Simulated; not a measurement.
# Collinear magnetic orders of V2CoO6, part 2 of 2

Wanted: the moments of V2CoO6 and the energy of each order that was tried.

Plane-wave spin-polarised DFT; first run at PBEsol with U = 3.5 eV on Co d and U = 3.2 eV on V d; each input names its own settings.

So far. Step 2 (Run 1 (ferro +++)): The run ends ferromagnetic, with moments up to 2.46 μB; some typed moments fell under 0.15 μB.

### Step 2. Run 1 (ferro +++) (continued)

Level of this step: PBEsol with U = 3.5 eV on Co d and U = 3.2 eV on V d; plane-wave spin-polarised DFT, collinear, default PAW files, self-consistent single point.

ELF in the ac plane of the conventional cell at fractional y = 0.000, with atoms of V and Co and O within 0.2 Å of it. It is the smooth field of the valence electrons, not physical close to the nuclei.

Ten even steps from '_' (0.01) to '@' (0.95), each cell a mean:
```
__::**%%%%##==::====::__::::..______==%%**++####==__
__..--++++::--**####----**##**::__..**%%**++##**::__
______......**####**==**%%%%%%--__..**%%%%%%**--____
______..::::**####==++**++%%##--__..==**##++--______
____--****====++--==##****%%**::____..::::..________
__::**%%####==....++##%%##++::______________________
..++%%**++####::..==++++--::..::..__________________
..++%%****%%**..__......==**++--::________::----::__
..++%%%%%%##--______..--%%@@##--..______--**%%##**::
__::++**++::______..::++%%%%==..______::##%%%%%%##--
____......________..::--==--::----....==%%**++####--
____________________......==**##**::..==##****%%**..
____________..________::++######**::::--++##%%**--__
________::====--..__..++%%**==##++==****----==::____
______--**##%%**--__..**%%####**==######==..________
____::**####%%##==__..**%%%%##--++####**::..::::____
__..++%%**==####--____--++++--..++##++----**##**--__
__::##%%####%%==..______....____..::..==%%%%%%%%==__
```
Columns run along a (9.3 Å), rows up along c (6.6 Å), edges of the conventional cell, whose origin can differ from the input's. Atoms in or near the plane, at fractional coordinates: V at (0.70, 0.16), V at (0.30, 0.84), Co at (0.50, 0.50), O at (0.81, 0.94), O at (0.46, 0.77), O at (0.54, 0.23), O at (0.19, 0.06), O at (0.15, 0.61), O at (0.85, 0.39).

### Step 3. Order 2, typed as ferri +−+

Opposed moments come next; the k mesh has the same density, so that energies compare.

The shells start from the occupation matrices of the lowest run so far, in the hope that the orders share one orbital state.

File input.yaml:

```yaml
crystal:
  lattice:
    - [4.6288819797, -1.7354577796, 0.0]
    - [4.6288819797, 1.7354577796, 0.0]
    - [-2.3602467713, 0.0, 6.1714482421]
  atoms:
    - { symbol: V, position: [0.69660828, 0.69660828, 0.16111729], spin: 2.0 }
    - { symbol: V, position: [0.30339172, 0.30339172, 0.83888271], spin: -2.0 }
    - { symbol: Co, position: [0.5, 0.5, 0.5], spin: 3.0 }
    - { symbol: O, position: [0.80774136, 0.80774136, 0.93549061] }
    - { symbol: O, position: [0.4618023, 0.4618023, 0.76874472] }
    - { symbol: O, position: [0.5381977, 0.5381977, 0.23125528] }
    - { symbol: O, position: [0.19225864, 0.19225864, 0.06450939] }
    - { symbol: O, position: [0.1487239, 0.1487239, 0.60708054] }
    - { symbol: O, position: [0.8512761, 0.8512761, 0.39291946] }
magnetization:
  spin_polarized: true
kpoints:
  mp_grid: { grid: [8, 8, 6] }
hamiltonian:
  xc: pbesol
  hubbard:
    occupation_matrices:
      a0_more:
        matrix:
          - [0.3402, -0.0261, 0.0, -0.0089, 0.0]
          - [-0.0261, 0.3628, 0.0, -0.0008, 0.0]
          - [0.0, 0.0, 0.2896, 0.0, -0.0122]
          - [-0.0089, -0.0008, 0.0, 0.3654, 0.0]
          - [0.0, 0.0, -0.0122, 0.0, 0.3112]
      a0_less:
        matrix:
          - [0.3077, -0.0298, 0.0, 0.0027, 0.0]
          - [-0.0298, 0.3492, 0.0, 0.0035, 0.0]
          - [0.0, 0.0, 0.2484, 0.0, 0.0131]
          - [0.0027, 0.0035, 0.0, 0.3488, 0.0]
          - [0.0, 0.0, 0.0131, 0.0, 0.3081]
      a1_more:
        matrix:
          - [0.3402, -0.0261, 0.0, -0.0089, 0.0]
          - [-0.0261, 0.3628, 0.0, -0.0008, 0.0]
          - [0.0, 0.0, 0.2896, 0.0, -0.0122]
          - [-0.0089, -0.0008, 0.0, 0.3654, 0.0]
          - [0.0, 0.0, -0.0122, 0.0, 0.3112]
      a1_less:
        matrix:
          - [0.3077, -0.0298, 0.0, 0.0027, 0.0]
          - [-0.0298, 0.3492, 0.0, 0.0035, 0.0]
          - [0.0, 0.0, 0.2484, 0.0, 0.0131]
          - [0.0027, 0.0035, 0.0, 0.3488, 0.0]
          - [0.0, 0.0, 0.0131, 0.0, 0.3081]
      a2_more:
        matrix:
          - [0.9858, -0.0123, 0.0, -0.0047, 0.0]
          - [-0.0123, 0.9801, 0.0, -0.0045, 0.0]
          - [0.0, 0.0, 0.9879, 0.0, 0.0016]
          - [-0.0047, -0.0045, 0.0, 0.9938, 0.0]
          - [0.0, 0.0, 0.0016, 0.0, 0.9844]
      a2_less:
        matrix:
          - [0.1253, -0.0379, 0.0, 0.1245, 0.0]
          - [-0.0379, 0.572, 0.0, -0.4172, 0.0]
          - [0.0, 0.0, 0.6941, 0.0, 0.4009]
          - [0.1245, -0.4172, 0.0, 0.5358, 0.0]
          - [0.0, 0.0, 0.4009, 0.0, 0.38]
    sites:
      - { site: 0, l: d, u_eff: 3.2, starting_ns: [{ spin: up, occupation_matrix: a0_more }, { spin: down, occupation_matrix: a0_less }] }
      - { site: 1, l: d, u_eff: 3.2, starting_ns: [{ spin: up, occupation_matrix: a1_less }, { spin: down, occupation_matrix: a1_more }] }
      - { site: 2, l: d, u_eff: 3.5, starting_ns: [{ spin: up, occupation_matrix: a2_more }, { spin: down, occupation_matrix: a2_less }] }
    projectors: ortho-atomic
scf:
  occupations: { method: fermi_dirac, width: 0.05 }
  lower_state_search: "off"
checkpoint:
  write: ground.run
  compress: false
  write_wavefunctions: false
  write_every: 100000
```

Started as:

```console
> dft run input.yaml --threads 4 --pin off --max-ram 15360MiB --backend cpu --events-out ev --progress --plain --runs-dir out
```

Numbers of over 12 decimals in the logs are rounded to 6 here.

The log of the run:

```text
[...]
Crystal: 9 atoms, lattice volume = 99.153 Å³
Basis set: ecut = 420 eV, 1937 PW (Γ)
Bands: 52, of which v1, the nominal top of the filled ones, is band 40 counted from 1 (39 counted from 0)
Symmetry: 2 space group operations
[...]
k-points: 114 of 384 (time reversal used)
[...]
Starting moments: Σ|m| = 7 μB on 3 of 9 sites
[...]
SCF iter   1: F=—  HF=-14225.198770 eV  |F-HF|=—  |Δ(HF+E_count)|=         —  Δρ=1.91e-1 (↑8.74e-2 ↓1.91e-1)  dr2=4.28e1  dr2_m=8.39e0  M=1.907 μB ∫|m|=2.938 μB  β_m=0.30  ethr=3.10e-3  ⟨swp⟩=5.9  Hψ=41433  notcnv=0  defer=39
[...]
SCF iter  18: F=-14223.223931 eV  HF=-14223.223931 eV  |F-HF|=2.57e-9  |Δ(HF+E_count)|=   1.79e-7  Δρ=3.81e-6 (↑3.81e-6 ↓3.56e-6)  dr2=1.57e-8  dr2_m=8.33e-9  M=3.000 μB ∫|m|=3.058 μB  ethr=1.27e-10  ⟨swp⟩=2.0  Hψ=33031  notcnv=0
SCF 1 converged in 18 iterations: F = -14223.223931 eV  dr2 = 1.57e-8
[...]
SCF converged after 18 iterations
Magnetization: 3.0000 μB (41.0000 up, 38.0000 down)
Absolute magnetization: 3.0572 μB (∫|ρ↑−ρ↓|, with the PAW one-centre terms)
[...]
Per-site moments (μB) at R_I (Å): [(0.070540, 0.693847), (0.070529, 0.693847), (2.459862, 0.796325), (-0.00218534, 0.760895), (0.020697, 0.696504), (0.020698, 0.696504), (-0.00219461, 0.760895), (0.019065, 0.693847), (0.019080, 0.693847)]
Free energy (F): -14223.223931 eV
[...]
Internal energy: -14223.223931 eV  (E = F + TS)
E sigma→0 (E₀):  -14223.223931 eV
Fermi energy:    8.694119 eV
[...]
--- Specified on-site occupations, and those of the state reported ---
  electrons in the specified blocks: 13.7020 specified, 13.7017 found
  site 1 (l=d) ↓: largest change of an orbital's occupation 0.0539; electrons 1.6692 specified, 1.5621 found; spectral distance 0.0525
  site 1 (l=d) ↑: largest change of an orbital's occupation 0.0538; electrons 1.5622 specified, 1.6691 found; spectral distance 0.0525
[...]
Occupation matrices written to <dir>
```

The job ended after 52 s (4 threads of Arm Neoverse V2, shared host; peak memory 1.2 GiB).

Site moment by atom:

```
atom  site moment (μB)
  V1              0.07
  V2              0.07
 Co3              2.46
  O4              0.00
  O5              0.02
  O6              0.02
  O7              0.00
  O8              0.02
  O9              0.02
```

The run ends ferromagnetic, with moments up to 2.46 μB; some typed moments fell under 0.15 μB.

### Step 4. Start 3: ferri ++−

A self-consistent run from these starting moments shows which magnetic state they lead to.

The shells start from the occupation matrices of the lowest run so far, in the hope that the orders share one orbital state.

input.yaml, as its differences from that of step 3:

```diff
@@ -7,4 +7,4 @@
     - { symbol: V, position: [0.69660828, 0.69660828, 0.16111729], spin: 2.0 }
-    - { symbol: V, position: [0.30339172, 0.30339172, 0.83888271], spin: -2.0 }
-    - { symbol: Co, position: [0.5, 0.5, 0.5], spin: 3.0 }
+    - { symbol: V, position: [0.30339172, 0.30339172, 0.83888271], spin: 2.0 }
+    - { symbol: Co, position: [0.5, 0.5, 0.5], spin: -3.0 }
     - { symbol: O, position: [0.80774136, 0.80774136, 0.93549061] }
@@ -67,4 +67,4 @@
       - { site: 0, l: d, u_eff: 3.2, starting_ns: [{ spin: up, occupation_matrix: a0_more }, { spin: down, occupation_matrix: a0_less }] }
-      - { site: 1, l: d, u_eff: 3.2, starting_ns: [{ spin: up, occupation_matrix: a1_less }, { spin: down, occupation_matrix: a1_more }] }
-      - { site: 2, l: d, u_eff: 3.5, starting_ns: [{ spin: up, occupation_matrix: a2_more }, { spin: down, occupation_matrix: a2_less }] }
+      - { site: 1, l: d, u_eff: 3.2, starting_ns: [{ spin: up, occupation_matrix: a1_more }, { spin: down, occupation_matrix: a1_less }] }
+      - { site: 2, l: d, u_eff: 3.5, starting_ns: [{ spin: up, occupation_matrix: a2_less }, { spin: down, occupation_matrix: a2_more }] }
     projectors: ortho-atomic
```

The log of the run:

```text
[...]
Crystal: 9 atoms, lattice volume = 99.153 Å³
Basis set: ecut = 420 eV, 1937 PW (Γ)
Bands: 52, of which v1, the nominal top of the filled ones, is band 40 counted from 1 (39 counted from 0)
Symmetry: 4 space group operations
[...]
k-points: 114 of 384
[...]
Starting moments: Σ|m| = 7 μB on 3 of 9 sites
[...]
Free energy (F): -14223.223931 eV
[...]
Internal energy: -14223.223931 eV  (E = F + TS)
E sigma→0 (E₀):  -14223.223931 eV
Fermi energy:    8.694146 eV
[...]
--- Specified on-site occupations, and those of the state reported ---
  electrons in the specified blocks: 13.7020 specified, 13.7017 found
[...]
Occupation matrices written to <dir>
[key lines of the parts left out:]
SCF converged after 18 iterations
Magnetization: -3.0000 μB (38.0000 up, 41.0000 down)
```

Wall time 27 s (4 threads); peak memory 1.2 GiB; 1.7 min of CPU time.

Site moment by atom:

```
atom  site moment (μB)
  V1             -0.07
  V2             -0.07
 Co3             -2.46
  O4              0.00
  O5             -0.02
  O6             -0.02
  O7              0.00
  O8             -0.02
  O9             -0.02
```

The run ends ferromagnetic, with moments up to 2.46 μB; some typed moments fell under 0.15 μB.

### Step 5. Energies of the orders

Lowest of the starts tried; no proof of the ground state; magnetic atoms are those with over 0.25 μB in the lowest state with moments; «order kept» is no where a typed moment turned over or fell under 0.15 μB. Ranking, by row:

```
typed order    final state  order kept  energy over the lowest (meV an atom)  energy (meV a magnetic atom)  largest moment (μB)  net moment (μB a cell)  atoms
  ferro +++  ferromagnetic          no                                     0                             0                 2.46                       3      9
  ferri ++-  ferromagnetic          no                                     0                             0                 2.46                      -3      9
  ferri +-+  ferromagnetic          no                                     0                             0                 2.46                       3      9
```

### Step 6. Summary of results

```json
{
  "lowest state found": "ferromagnetic (typed ferro +++)",
  "largest site moment in that state": "2.46 μB",
  "net moment a cell in that state": "3 μB"
}
```

Of the runs that finished, the ferromagnetic state from the start «ferro +++» lies lowest, with moments up to 2.46 μB. A coupling run on the lowest state with moments reads a negative rotation (-1.1 meV a cell at q = (0.00, 0.00, -0.50) of its cell, a point of a coarse mesh), so another order, collinear or not, may lie lower; for orders in the ranking the self-consistent energies outweigh this reading.

Caveats: Only 1 distinct collinear end states were compared; further patterns, canted and longer-period orders are not in the ranking. The cell is a computed entry of a database, at its computed volume; whether it is the phase that this substance takes at low temperature was not checked, so the results belong to this structure alone.

[Logs and program files are shortened in this print: banners, set-up blocks, solver, clock and traceback lines can be left out without a mark of their own.]

[Logs are printed without paths, hosts, clocks, repeated set-up lines and the standing remarks that a program may print on its own settings, such as how far it seeks lower states.]

[Hosts, paths, dates, database ids (printed as entryN), source tags and the programs' standing remarks are cut or masked in the printed files.]

[Where a cell is said to come from a database of computed structures, the database is the Materials Project.]
